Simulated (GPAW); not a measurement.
## How the form of the self-energy moves the gap of MgO (P6_3mc)

Wanted: the gap of MgO (P6_3mc) under several approximations, with cost.

Main program and level: GPAW 26.7.0; LDA and many-body steps on it, plane waves.

## (1) Starting point

It takes space group P6_3mc (No. 186, hexagonal). The conventional cell has a = 3.308 Å, b = 3.308 Å, c = 4.983 Å, α = 90.00°, β = 90.00°, γ = 120.00°. Nearest to Mg lie 4 O at 1.97 to 1.99 Å. Nearest to O lie 4 Mg at 1.97 to 1.99 Å. Farther neighbours and most contacts between anions are not listed.

Structure file:

```
Mg O
1.0
     3.30779    0.00000    0.00000
    -1.65389    2.86463    0.00000
     0.00000    0.00000    4.98288
Mg O
2 2
Direct
  0.33333 0.66667 0.00216
  0.66667 0.33333 0.50216
  0.33333 0.66667 0.40244
  0.66667 0.33333 0.90244
```

The cell and positions are those that the Materials Project relaxed with its own functionals (PBE, PBE+U or r2SCAN), kept fixed. This is not the form that MgO usually takes at ambient conditions.

## (2) Empty states on the mesh, 3×3×4 mesh, 66 bands

This step: GPAW 26.7.0; DFT, LDA, plane waves, PAW.

The sums over transitions need many empty states on a uniform mesh; this step solves for them.

File run.py:

```python
import json
import numpy as np
from gpaw.mpi import world
from gpaw import GPAW

calc = GPAW('gs.gpw').fixed_density(kpts={'size': (3, 3, 4), 'gamma': True},
    nbands=77,
    convergence={'bands': 66},
    txt='nscf.txt')
calc.write('full.gpw', mode='all')
res = {}
kpts = calc.get_ibz_k_points()
res['kpts'] = kpts
res['eigenvalues'] = [calc.get_eigenvalues(kpt=k) for k in range(len(kpts))]
res['n_electrons'] = calc.get_number_of_electrons()

if world.rank == 0:
    with open('result.json', 'w') as f:
        json.dump(res, f, default=lambda x: x.tolist())
```

Launch:

```
> mpirun -n 4 gpaw python run.py
```

Numbers of over 12 decimals in the logs are rounded to 6 here.

What it wrote:

```text
Diagonalizing LCAO Hamiltonian
Converting LCAO to pw mode
convergence criteria:
- Maximum integral of absolute [eigenst]ate change: 4e-08 eV^2 / valence electron
maximum number of iterations: 100

SCF iterations
|iter     |     time |      energy | eigst |  dens |
|iter:   1|  |             | +3.79 |       |
|iter:   2|  |             | +2.52 |       |
|iter:   3|  |             | +1.25 |       |
[...]
|iter:  13|  |             | -6.57 |       |
|iter:  14|  |             | -7.23 |       |
|iter:  15|  |             | -7.64c|       |
SCF steps: 15
  __  _  _
 | _ |_)|_||  |
 |__||  | ||/\| - 26.7.0

Input parameters:
  mode=PW(ecut=600.0),
  convergence={'bands': 66},
  gpts=array([20, 20, 30]),
  kpts=MonkhorstPack(size=(3, 3, 4), gamma=True),
  maxiter=100,
  nbands=77,
  occupations=Occupations(name='fermi-dirac', width=0.001, fixmagmom=False),
  parallel={},
  xc=XC(name='LDA')
# Writing to full.gpw (mode='all')
  [... matrices ...]

timing:  # [seconds]
  Total: 0.041  # ━━━━━━━━━━━━━━━━━━━━━━━━━━━━━━━━━━━━━━━━━━━━━━━━━━━━━━━━━━━
```

The job ended after 9.3 s (4 MPI ranks of Arm Neoverse V2, shared host; peak memory 0.66 GiB; 37 s of CPU time).

This step gave:

```
gap                                                           : 3.366 eV
k of the valence top                                          : 0, 0, 0
k of the conduction bottom                                    : 0, 0, 0
least direct gap                                              : 3.366 eV
k points computed                                             : 10
lowest point of the top converged band, above the valence top : 52.7613 eV
```

On this mesh the gap is 3.366 eV.

## (3) G0W0, Godby-Needs plasmon pole

Now the one-shot GW correction: screening in the RPA, then the self-energy of the levels asked for.

This step: G0W0 with a vertex from the rALDA kernel on LDA, plane waves, PAW.

File run.py:

```python
import json
import numpy as np
from gpaw.mpi import world
from gpaw.response.g0w0 import G0W0

gw = G0W0('full.gpw',
    filename='gw',
    kpts=[0],
    bands=(14, 18),
    ecut=65,
    nbands=56,
    integrate_gamma='WS',
    ppa=True,
    xc='rALDA',
    fxc_mode=None,
    fxc_modes=['GWP', 'GWS', 'GWG'],
    do_GW_too=True)
gw.calculate()
res = {mode: {k: v for k, v in r.items() if k != 'sigma_eskwn'}
       for mode, r in gw.all_results.items()}

if world.rank == 0:
    with open('result.json', 'w') as f:
        json.dump(res, f, default=lambda x: x.tolist())
```

Launch:

```
> mpirun -n 4 gpaw python run.py
```

What it wrote:

```text
Using integrator: PointIntegrator
FrequencyGridDescriptor(from 0.000+0.000j to 0.000+27.211j eV, 2 points)
Nonperiodic BCs:  [False False False]
Using integrator: PointIntegrator
FrequencyGridDescriptor(from 0.000+0.000j to 0.000+27.211j eV, 2 points)
Nonperiodic BCs:  [False False False]
  ___  _ _ _
 |   || | | |
 | | || | | |
 |__ ||_____|
 |___|

BZ k-points: Symmetries present (total): 6

  [... matrices ...]
36 k-points: 3 x 3 x 4 Monkhorst-Pack grid + [0.000000,0.000000,1/8]
10 k-points in the irreducible part of the Brillouin zone
       k-points in crystal coordinates                weights
   0:     0.00000000    0.00000000    0.00000000          1/36
   1:     0.00000000    0.00000000    0.25000000          2/36
   2:     0.00000000    0.00000000    0.50000000          1/36
   3:     0.33333333    0.00000000   -0.25000000          6/36
   4:     0.33333333    0.00000000    0.00000000          6/36
   5:     0.33333333    0.00000000    0.25000000          6/36
   6:     0.33333333    0.00000000    0.50000000          6/36
   7:     0.33333333    0.33333333    0.00000000          2/36
   8:     0.33333333    0.33333333    0.25000000          4/36
   9:     0.33333333    0.33333333    0.50000000          2/36

Distributing spins, k-points and bands (1 x 1 x 4) over 4 processes
Number of blocks: 1

Quasi particle states:
k-points (IBZ indices): [0]
Band range: (14, 18)
  [... matrices ...]
Computational parameters:
Plane wave cut-off: 65 eV
Number of bands: 56
Coulomb cutoff: None
Broadening: 0.1 eV

fxc modes: GW, GWG, GWP, GWS
Kernel: rALDA
Using Godby-Needs plasmon-pole approximation:
  Fitting energy: i*E0, E0 = 1.000 Hartree
Summing all q:

Calculating screened Coulomb potential
No Coulomb truncation
FrequencyGridDescriptor(from 0.000+0.000j to 0.000+27.211j eV, 2 points)
Removing empty qpoint cache files...

Calculating chi0 body with:
    Ground state adapter containing:
    Number of spins: 1
    Number of kpoints: 36
    Number of irreducible kpoints: 10
    Number of completely occupied states: 16
    Number of partially occupied states: 16
    Occupied states memory: 2.9296875 M / cpu

    Linear response parametrization:
    q_c: [0.0, 0.0, 0.0]
    Number of frequency points: 2
    Planewave cutoff: 65.0
    Number of bands: 56
    Number of planewaves: 55
    Broadening (eta): 1e-06
    comm.size: 4
    kncomm.size: 4
    blockcomm.size: 1

    Memory estimate of potentially large arrays:
        chi0_wGG: 0.092316 M / cpu
Integrating chi0 body.

Symmetries of q_c:
    Direct symmetries (Uq -> q): 6
    Indirect symmetries (TUq -> q): 6
In total 12 allowed symmetries.

  [... matrices ...]
10 groups of equivalent kpoints. 72.222222% reduction.

Integral kind: response function
Integrating chi0 head and wings.

Symmetries of q_c:
    Direct symmetries (Uq -> q): 6
    Indirect symmetries (TUq -> q): 6
In total 12 allowed symmetries.

  [... matrices ...]
10 groups of equivalent kpoints. 72.222222% reduction.

Integral kind: response function wings
Calculating rALDA kernel at 65.0 eV cutoff
q point 0 complete
q point 1 complete
q point 2 complete
q point 3 complete
q point 4 complete
q point 5 complete
q point 6 complete
q point 7 complete
q point 8 complete
q point 9 complete

Calculating chi0 body with:
    Ground state adapter containing:
[... the further q-points ...]

Results:
f:      Occupation numbers
eps:     KS-eigenvalues [eV]
vxc:     KS vxc [eV]
exx:     Exact exchange [eV]
sigma:   Self-energies [eV]
dsigma:  Self-energy derivatives
Z:       Renormalization factors
qp:      QP-energies [eV]

k-point 0 (0): (0.000, 0.000, 0.000)                GWP
band       f     eps     vxc     exx   sigma  dsigma       Z      qp
                                                                  GWP
  14   1.000   1.672 -20.167 -25.715   4.808  -0.288   0.776   1.098
  15   1.000   2.127 -20.566 -25.853   4.710  -0.287   0.777   1.679
  16   0.000   5.493 -12.106  -7.659  -3.096  -0.184   0.845   6.634
  17   0.000  10.456 -11.774  -6.174  -3.712  -0.188   0.842  12.045
                                                                  GWS
  14   1.000   1.672 -20.167 -25.715   4.340  -0.243   0.804   0.701
  15   1.000   2.127 -20.566 -25.853   4.219  -0.242   0.805   1.268
[...]
GWG
[...]
GW
[...]
15   1.000   2.127 -20.566 -25.853   4.408  -0.261   0.793   1.431
  16   0.000   5.493 -12.106  -7.659  -2.989  -0.172   0.853   6.737
  17   0.000  10.456 -11.774  -6.174  -3.560  -0.177   0.849  12.188
```

Wall time 26 s (4 MPI ranks); peak memory 1.7 GiB.

Numbers from this step:

| Quantity | Value |
| --- | --- |
| gap with the vertex in the polarisability | 4.955 eV |
| gap with the vertex in the self-energy | 5.816 eV |
| gap with the vertex in both | 5.501 eV |
| G0W0 gap on the points computed | 5.307 eV |
| least direct G0W0 gap on the computed points | 5.307 eV |
| Z at the valence top | 0.7930 |
| Z at the conduction bottom | 0.8529 |
| starting gap on the mesh | 3.366 eV |
| k of the valence top | 0, 0, 0 |
| k of the conduction bottom | 0, 0, 0 |

The gap on the mesh goes from 3.37 eV to 5.31 eV, a correction of +1.94 eV.

## (4) G0W0 with rALDA vertex

run.py: that of step 3 with these lines changed.

```diff
@@ -9,4 +9,4 @@
     bands=(14, 18),
-    ecut=65,
-    nbands=56,
+    ecut=39,
+    nbands=26,
     integrate_gamma='WS',
@@ -14,5 +14,3 @@
     xc='rALDA',
-    fxc_mode=None,
-    fxc_modes=['GWP', 'GWS', 'GWG'],
-    do_GW_too=True)
+    fxc_mode='GWG')
 gw.calculate()
```

Launch:

```
> mpirun -n 4 gpaw python run.py
```

What it wrote:

```text
Using integrator: PointIntegrator
FrequencyGridDescriptor(from 0.000+0.000j to 0.000+27.211j eV, 2 points)
Nonperiodic BCs:  [False False False]
Using integrator: PointIntegrator
FrequencyGridDescriptor(from 0.000+0.000j to 0.000+27.211j eV, 2 points)
Nonperiodic BCs:  [False False False]
  ___  _ _ _
 |   || | | |
 | | || | | |
 |__ ||_____|
 |___|

BZ k-points: Symmetries present (total): 6

  [... matrices ...]
36 k-points: 3 x 3 x 4 Monkhorst-Pack grid + [0.000000,0.000000,1/8]
10 k-points in the irreducible part of the Brillouin zone
       k-points in crystal coordinates                weights
   0:     0.00000000    0.00000000    0.00000000          1/36
   1:     0.00000000    0.00000000    0.25000000          2/36
   2:     0.00000000    0.00000000    0.50000000          1/36
[...]
8:     0.33333333    0.33333333    0.25000000          4/36
   9:     0.33333333    0.33333333    0.50000000          2/36

Distributing spins, k-points and bands (1 x 1 x 4) over 4 processes
Number of blocks: 1

Quasi particle states:
k-points (IBZ indices): [0]
Band range: (14, 18)
  [... matrices ...]
Computational parameters:
Plane wave cut-off: 39 eV
Number of bands: 26
Coulomb cutoff: None
Broadening: 0.1 eV

fxc modes: GWG
Kernel: rALDA
Using Godby-Needs plasmon-pole approximation:
  Fitting energy: i*E0, E0 = 1.000 Hartree
Summing all q:

Calculating screened Coulomb potential
No Coulomb truncation
FrequencyGridDescriptor(from 0.000+0.000j to 0.000+27.211j eV, 2 points)
Removing empty qpoint cache files...

Calculating chi0 body with:
    Ground state adapter containing:
    Number of spins: 1
    Number of kpoints: 36
    Number of irreducible kpoints: 10
    Number of completely occupied states: 16
    Number of partially occupied states: 16
    Occupied states memory: 2.9296875 M / cpu

    Linear response parametrization:
    q_c: [0.0, 0.0, 0.0]
    Number of frequency points: 2
    Planewave cutoff: 39.0
    Number of bands: 26
    Number of planewaves: 23
    Broadening (eta): 1e-06
    comm.size: 4
    kncomm.size: 4
    blockcomm.size: 1

    Memory estimate of potentially large arrays:
        chi0_wGG: 0.016144 M / cpu
Integrating chi0 body.

Symmetries of q_c:
    Direct symmetries (Uq -> q): 6
    Indirect symmetries (TUq -> q): 6
In total 12 allowed symmetries.

  [... matrices ...]
10 groups of equivalent kpoints. 72.222222% reduction.

Integral kind: response function
Integrating chi0 head and wings.

Symmetries of q_c:
    Direct symmetries (Uq -> q): 6
    Indirect symmetries (TUq -> q): 6
In total 12 allowed symmetries.

  [... matrices ...]
10 groups of equivalent kpoints. 72.222222% reduction.

Integral kind: response function wings
Calculating rALDA kernel at 39.0 eV cutoff
q point 0 complete
q point 1 complete
q point 2 complete
[...]
q point 8 complete
q point 9 complete

Calculating chi0 body with:
    Ground state adapter containing:
[... the further q-points ...]

Results:
f:      Occupation numbers
eps:     KS-eigenvalues [eV]
vxc:     KS vxc [eV]
exx:     Exact exchange [eV]
sigma:   Self-energies [eV]
dsigma:  Self-energy derivatives
Z:       Renormalization factors
qp:      QP-energies [eV]

k-point 0 (0): (0.000, 0.000, 0.000)                GWG
band       f     eps     vxc     exx   sigma  dsigma       Z      qp
                                                                  GWG
  14   1.000   1.672 -20.167 -25.715   4.490  -0.277   0.783   0.844
  15   1.000   2.127 -20.566 -25.853   4.336  -0.271   0.787   1.379
  16   0.000   5.493 -12.106  -7.659  -2.335  -0.163   0.860   7.309
  17   0.000  10.456 -11.774  -6.174  -2.654  -0.168   0.856  12.978
```

Wall time 8.8 s (4 MPI ranks); peak memory 1.3 GiB.

Numbers from this step:

```
quasiparticle gap on the points computed              : 5.930 eV
least direct quasiparticle gap on the computed points : 5.930 eV
Z at the valence top                                  : 0.7869
Z at the conduction bottom                            : 0.8596
starting gap on the mesh                              : 3.366 eV
k of the valence top                                  : 0, 0, 0
k of the conduction bottom                            : 0, 0, 0
```

Against G0W0 in GPAW (3×3×4 mesh, 56 bands, screening to 65 eV, Godby-Needs plasmon pole), the gap moves by +0.623 eV.

## (5) Side by side

Times are wall times on 4 MPI ranks of Arm Neoverse V2, shared host, good to a factor of about two.

```csv
run,mesh,bands,screening cutoff (eV),DFT gap (eV),gap on the mesh (eV),direct (eV),time
"G0W0, Godby-Needs plasmon pole",3×3×4,56,65,3.366,5.307,5.307,26 s
G0W0 with rALDA vertex,3×3×4,26,39,3.366,5.930,5.930,8.8 s
```

## (6) Outcome

```
G0W0, Godby-Needs plasmon pole : 5.307 eV
G0W0 with rALDA vertex         : 5.930 eV
known limits                   : not at the basis limit; coarse k mesh
```

What this shows: G0W0 with rALDA vertex: +0.623 eV against G0W0, Godby-Needs plasmon pole, at other bands or cutoff, so not like for like. With the rALDA kernel as a vertex the gap is 4.96 eV (in the polarisability), 5.82 eV (in the self-energy) and 5.50 eV (in both), against 5.31 eV without. Bands and cutoff are finite, so the gap is not at the basis limit. The miss can reach some tenths of an eV and take either sign; the mesh is an error of its own. These stock PAW sets were not made for GW. In the G0W0 runs levels were corrected at 1 k point alone, so a gap called «on the mesh» is the least over those, and an edge elsewhere would be missed. The 3×3×4 mesh is coarse for this cell, which bears on the long-range parts of exchange and screening. Mesh or cutoff lie under what a gap needs, so these runs test behaviour and cost; their gaps are not to be quoted.

[Paths, hosts, dates, memory and timing lines, banners, echoed tables and standing remarks are left out of the program output.]

[Logs are printed without paths, hosts, clocks, repeated set-up lines and the standing remarks that a program may print on its own settings, such as how far it seeks lower states.]

[Runs of the session that timed out or met a known fault of the program may be left out.]

[Hosts, paths, dates, database ids (printed as entryN), source tags and the programs' standing remarks are cut or masked in the printed files.]
